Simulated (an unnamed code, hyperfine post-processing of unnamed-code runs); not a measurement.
# Where the muon stops in Cr2O3

Wanted: stable muon positions in Cr2O3, their energies and the fields they feel. The muon is a hydrogen atom in the runs.

Program: the unnamed code. Level of theory: DFT, PBE+U, plane-wave PAW, PAW set soft_2, collinear spin, scalar-relativistic. Results are calculated unless marked as measured.

This is a report of a sequence of runs, with most program output left out.

## 1. Starting point

It takes space group R-3c (No. 167, trigonal). Conventional cell: a = 4.957 Å, b = 4.957 Å, c = 13.592 Å, α = 90.00°, β = 90.00°, γ = 120.00°. Cr has 6 O at 1.96 to 2.01 Å nearest. O has 4 Cr at 1.96 to 2.01 Å nearest. Nearest to O lie 4 Cr at 1.96 to 2.01 Å. Farther neighbours and most contacts between anions are not listed.

The magnetic order is assumed, not searched for: a collinear antiferromagnetic pattern that fits the cell.

## 2. The host

The host is run first, to get the moments from which the muon runs start.

input.yaml reads:

```yaml
crystal:
  lattice:
    - [2.4785, 4.29288793, 0.0]
    - [-2.4785, 1.43096264, 4.53076667]
    - [4.957, -2.86192528, 4.53076667]
  atoms:
    - { symbol: Cr, position: [0.0, 0.69496, 0.34748], spin: 3.0 }
    - { symbol: Cr, position: [0.5, 0.19496, 0.84748], spin: 3.0 }
    - { symbol: Cr, position: [0.0, 0.30504, 0.15252], spin: 3.0 }
    - { symbol: Cr, position: [0.5, 0.80504, 0.65252], spin: 3.0 }
    - { symbol: Cr, position: [0.0, 0.30504, 0.65252], spin: -3.0 }
    - { symbol: Cr, position: [0.5, 0.80504, 0.15252], spin: -3.0 }
    - { symbol: Cr, position: [0.0, 0.69496, 0.84748], spin: -3.0 }
    - { symbol: Cr, position: [0.5, 0.19496, 0.34748], spin: -3.0 }
    - { symbol: O, position: [0.8058, 0.0, 0.75] }
    - { symbol: O, position: [0.3058, 0.5, 0.25] }
    - { symbol: O, position: [0.8471, 0.3471, 0.4029] }
    - { symbol: O, position: [0.3471, 0.8471, 0.9029] }
    - { symbol: O, position: [0.3471, 0.1529, 0.5971] }
    - { symbol: O, position: [0.8471, 0.6529, 0.0971] }
    - { symbol: O, position: [0.1942, 0.0, 0.25] }
    - { symbol: O, position: [0.6942, 0.5, 0.75] }
    - { symbol: O, position: [0.1529, 0.6529, 0.5971] }
    - { symbol: O, position: [0.6529, 0.1529, 0.0971] }
    - { symbol: O, position: [0.6529, 0.8471, 0.4029] }
    - { symbol: O, position: [0.1529, 0.3471, 0.9029] }
magnetization:
  spin_polarized: true
kpoints:
  mp_grid: { grid: [3, 2, 2] }
scf:
  lower_state_search: "off"
  occupations: { method: fermi_dirac, width: 0.05 }
hamiltonian:
  xc: pbe
  hubbard: [{ species: Cr, l: d, u_eff: 3.5 }]
output:
  efg:
    contact_densities: true
    quadrupole_moments_barn: { Cr: -0.15, O: -0.02558 }
  forces: true
```

On the command line:

```sh
> dft run input.yaml --threads 4 --pin off --max-ram 8192MiB --backend cpu --events-out ev --progress --plain --runs-dir out
```

The job ended after 17 s (4 threads of Arm Neoverse V1, shared host; peak memory 0.95 GiB; 67 s of CPU time).

The magnetic ions carry 2.40 μB in their spheres.

The cell carries a net spin moment of 0.00 μB and an absolute one of 24.44 μB, so the moments cancel. Forces of up to 0.38 eV/Å remain, so this geometry is not at rest at this level.

## 3. Start at (0.010, -0.006, 0.002), cell charge +1

The muon is put into a void, 2.01 Å from the nearest atom. The cell has one electron fewer, as for a bare positive muon.

input.yaml reads:

```yaml
crystal:
  lattice:
    - [2.4785, 4.29288793, 0.0]
    - [-2.4785, 1.43096264, 4.53076667]
    - [4.957, -2.86192528, 4.53076667]
  atoms:
    - { symbol: Cr, position: [0.0, 0.69496, 0.34748], spin: 2.4 }
    - { symbol: Cr, position: [0.5, 0.19496, 0.84748], spin: 2.4 }
    - { symbol: Cr, position: [0.0, 0.30504, 0.15252], spin: 2.4 }
    - { symbol: Cr, position: [0.5, 0.80504, 0.65252], spin: 2.4 }
    - { symbol: Cr, position: [0.0, 0.30504, 0.65252], spin: -2.4 }
    - { symbol: Cr, position: [0.5, 0.80504, 0.15252], spin: -2.4 }
    - { symbol: Cr, position: [0.0, 0.69496, 0.84748], spin: -2.4 }
    - { symbol: Cr, position: [0.5, 0.19496, 0.34748], spin: -2.4 }
    - { symbol: O, position: [0.8058, 0.0, 0.75] }
    - { symbol: O, position: [0.3058, 0.5, 0.25] }
    - { symbol: O, position: [0.8471, 0.3471, 0.4029] }
    - { symbol: O, position: [0.3471, 0.8471, 0.9029] }
    - { symbol: O, position: [0.3471, 0.1529, 0.5971] }
    - { symbol: O, position: [0.8471, 0.6529, 0.0971] }
    - { symbol: O, position: [0.1942, 0.0, 0.25] }
    - { symbol: O, position: [0.6942, 0.5, 0.75] }
    - { symbol: O, position: [0.1529, 0.6529, 0.5971] }
    - { symbol: O, position: [0.6529, 0.1529, 0.0971] }
    - { symbol: O, position: [0.6529, 0.8471, 0.4029] }
    - { symbol: O, position: [0.1529, 0.3471, 0.9029] }
    - { symbol: H, position: [0.01028, -0.00624, 0.00182] }
magnetization:
  spin_polarized: true
total_charge: 1
kpoints:
  mp_grid: { grid: [3, 2, 2] }
scf:
  lower_state_search: "off"
  occupations: { method: fermi_dirac, width: 0.05 }
hamiltonian:
  xc: pbe
  hubbard: [{ species: Cr, l: d, u_eff: 3.5 }]
output:
  efg:
    contact_densities: true
    quadrupole_moments_barn: { Cr: -0.15, O: -0.02558 }
  forces: true
# [... lines on directions and stored grids left out ...]
relax:
  f_tol: 0.03
  max_steps: 35
```

The job ended after 3 min (4 threads; peak memory 1.1 GiB; 12 min of CPU time).

The steps of the relaxation:

```
step  energy less that of the first step (eV)  largest force component (eV/Å)
   1                                   0.0000                          0.8841
   2                                  -0.1313                          0.4115
   3                                  -0.3472                          0.9043
   4                                  -0.7410                          1.3213
   5                                  -1.2989                          1.6118
   6                                  -1.7647                          1.1810
   7                                  -1.8718                          2.4345
   8                                  -2.0917                          0.8675
   9                                  -2.0936                          0.5031
  10                                  -2.1661                          0.2063
  11                                  -2.1771                          0.0426
  12                                  -2.1783                          0.0133
```

The atoms that moved most (Å):

| atom | dx | dy | dz | length |
| --- | --- | --- | --- | --- |
| H21 | 0.181 | 0.848 | -0.238 | 0.899 |
| O12 | -0.048 | -0.184 | 0.140 | 0.236 |
| Cr7 | -0.020 | -0.121 | -0.069 | 0.140 |
| Cr6 | 0.060 | -0.047 | 0.038 | 0.086 |
| Cr2 | -0.013 | 0.049 | 0.056 | 0.076 |
| Cr4 | -0.066 | -0.026 | -0.022 | 0.074 |
| O20 | 0.010 | -0.055 | -0.048 | 0.073 |
| Cr5 | -0.015 | -0.020 | -0.063 | 0.068 |

Final coordinates:

```cif
data_structure
_symmetry_space_group_name_H-M 'P 1'
_symmetry_Int_Tables_number 1
_cell_length_a 4.9570
_cell_length_b 5.3590
_cell_length_c 7.3000
_cell_angle_alpha 83.915
_cell_angle_beta 90.000
_cell_angle_gamma 90.000
_cell_volume 192.83
loop_
_atom_site_label
_atom_site_type_symbol
_atom_site_fract_x
_atom_site_fract_y
_atom_site_fract_z
_atom_site_occupancy
Cr1 Cr 0.99453 0.69872 0.35202 1
Cr2 Cr 0.50730 0.20739 0.84748 1
Cr3 Cr 0.99273 0.30439 0.15683 1
Cr4 Cr 0.48876 0.80690 0.64579 1
Cr5 Cr 0.99506 0.29610 0.64754 1
Cr6 Cr 0.49778 0.80188 0.16415 1
Cr7 Cr 0.97689 0.67987 0.84739 1
Cr8 Cr 0.49387 0.20331 0.35023 1
O9 O 0.79466 0.99375 0.75241 1
O10 O 0.29701 0.50266 0.25399 1
O11 O 0.84134 0.35094 0.40302 1
O12 O 0.31010 0.86169 0.91910 1
O13 O 0.34475 0.15290 0.60093 1
O14 O 0.83811 0.65043 0.09899 1
O15 O 0.19087 0.00144 0.25390 1
O16 O 0.68502 0.50204 0.74391 1
O17 O 0.14458 0.64869 0.60116 1
O18 O 0.64712 0.15235 0.09957 1
O19 O 0.64891 0.85252 0.40661 1
O20 O 0.14426 0.33593 0.90356 1
H21 H 0.17663 0.98985 0.95323 1
```

Nearest to the muon at the end: O 1.00 Å, O 1.86 Å, Cr 2.11 Å, Cr 2.15 Å, O 2.20 Å, Cr 2.36 Å. Contact field -0.158 T.

Local field by direction of the up moments, on the Cartesian axes of the input's lattice (dipolar tensor of the spin density, contact field, Lorentz field 0.000 T):

| moments along | dipolar field (T) | \|B\| (T) | precession (MHz) |
| --- | --- | --- | --- |
| x | -0.715, -0.260, -0.164 | 0.926 | 125.5 |
| y | -0.260, 0.742, -0.392 | 0.749 | 101.6 |
| z | -0.164, -0.392, -0.027 | 0.464 | 62.8 |

The relaxation ends 104 meV an atom lower, with a largest force component of 0.013 eV/Å.

## 4. Start at (0.645, -0.053, 0.814), cell charge +1

The muon is put 0.95 Å from its nearest atom, a rough guess at a bonding site. The cell has one electron fewer, as for a bare positive muon.

input.yaml: that of step 3 with these lines changed.

```diff
@@ -26,3 +26,3 @@
     - { symbol: O, position: [0.1529, 0.3471, 0.9029] }
-    - { symbol: H, position: [0.01028, -0.00624, 0.00182] }
+    - { symbol: H, position: [0.64487, -0.05301, 0.81405] }
 magnetization:
```

The job ended after 3.1 min (4 threads; peak memory 1.1 GiB; 12 min of CPU time).

The steps of the relaxation:

```
step  energy less that of the first step (eV)  largest force component (eV/Å)
   1                                   0.0000                          5.4408
   2                                  -1.1712                          2.2819
   3                                  -1.6788                          0.7628
   4                                  -1.8255                          0.9335
   5                                  -1.9937                          0.8219
   6                                  -2.1708                          0.9279
   7                                  -2.3577                          0.6918
   8                                  -2.5006                          0.4928
   9                                  -2.5673                          0.2489
  10                                  -2.5775                          0.1203
  11                                  -2.5788                          0.0318
  12                                  -2.5790                          0.0052
```

The atoms that moved most (Å):

```
atom      dx      dy      dz  length
 H21   0.699   0.767   0.787   1.302
 Cr2  -0.104  -0.098   0.003   0.143
  O9   0.099  -0.013   0.088   0.133
 O20  -0.052  -0.088  -0.078   0.128
 Cr4  -0.041  -0.068  -0.077   0.111
 Cr5  -0.086   0.021  -0.066   0.110
 Cr7   0.038  -0.041  -0.092   0.107
 O18  -0.048  -0.018  -0.082   0.096
```

Final coordinates:

```xyz
21
Lattice="2.4785 4.2929 0.0000 -2.4785 1.4310 4.5308 4.9570 -2.8619 4.5308" Properties=species:S:1:pos:R:3 pbc="T T T"
Cr   -0.0577   -0.0278    4.7113
Cr    4.8531   -0.0977    4.7265
Cr   -0.0187   -0.0484    2.0442
Cr    2.4376    1.3628    6.5266
Cr    2.3926   -1.4097    4.2724
Cr   -0.0297    2.8110    4.2778
Cr    2.5161   -1.4718    6.8964
Cr    2.4331    1.3998    2.4302
O     5.8136    1.2994    3.4858
O     0.7154    1.2609    3.3605
O     3.1775    2.9524    3.3645
O     3.1958    0.0816    7.8778
O     3.4173   -0.0273    3.3478
O     0.9311    4.2614    3.3578
O     1.6840    0.0968    1.0970
O     4.1548    1.5180    5.6052
O     1.6833   -0.1588    5.6285
O     1.6729    2.7260    1.0510
O     1.4784    2.8262    5.6509
O     3.9425   -1.5187    5.5852
H     6.4636    1.1293    4.2355
```

Nearest to the muon at the end: O 1.01 Å, O 1.85 Å, Cr 2.08 Å, O 2.13 Å, Cr 2.14 Å, Cr 2.37 Å. Contact field -0.171 T.

Local field by direction of the up moments, on the Cartesian axes of the input's lattice (dipolar tensor of the spin density, contact field, Lorentz field 0.000 T):

```
moments along     dipolar field (T)  |B| (T)  precession (MHz)
            x   0.150, 0.792, 0.423    0.898             121.7
            y  0.792, -0.102, 0.050    0.839             113.8
            z  0.423, 0.050, -0.047    0.479              64.9
```

The relaxation ends 123 meV an atom lower, with a largest force component of 0.0052 eV/Å.

## 5. The sites together

```
start  cell charge  energy above the lowest of this charge (eV)  nearest atoms (Å)  contact field (T)  precession, moments along x, y, z (MHz)
    1           +1                                         0.00     O 1.00, O 1.86             -0.158                       125.5, 101.6, 62.8
    2           +1                                         0.06     O 1.01, O 1.85             -0.171                       121.7, 113.8, 64.9
```

## 6. Outcome

```yaml
lowest_site_found: O 1.00, O 1.86 Å; precession 125.5, 101.6, 62.8 MHz for moments along x, y, z
```

In words: The positive muon binds to one O at 1.00 Å. With the assumed pattern its spin would precess in zero field at 125, 102 or 63 MHz for moments along x, y or z. The field hangs on the pattern, which need not be the crystal's real order. Two starts end with the same nearest neighbours, probably on sites alike in the crystal; the cell's shape, the spin pattern and the force tolerance can still part their energies a little. Only a few starting points were tried, so a lower site may exist. The muon is held at rest: its zero-point motion, several tenths of an eV, can reorder sites and changes contact couplings. A charged cell sits in a uniform background, and the muon's images lie only 5.0 Å apart, which can shift site energies by tenths of an eV.

[Logs are printed without paths, hosts, clocks, repeated set-up lines and the standing remarks that a program may print on its own settings, such as how far it seeks lower states.]

[Hosts, paths, dates, database ids (printed as entryN), source tags and the programs' standing remarks are cut or masked in the printed files.]
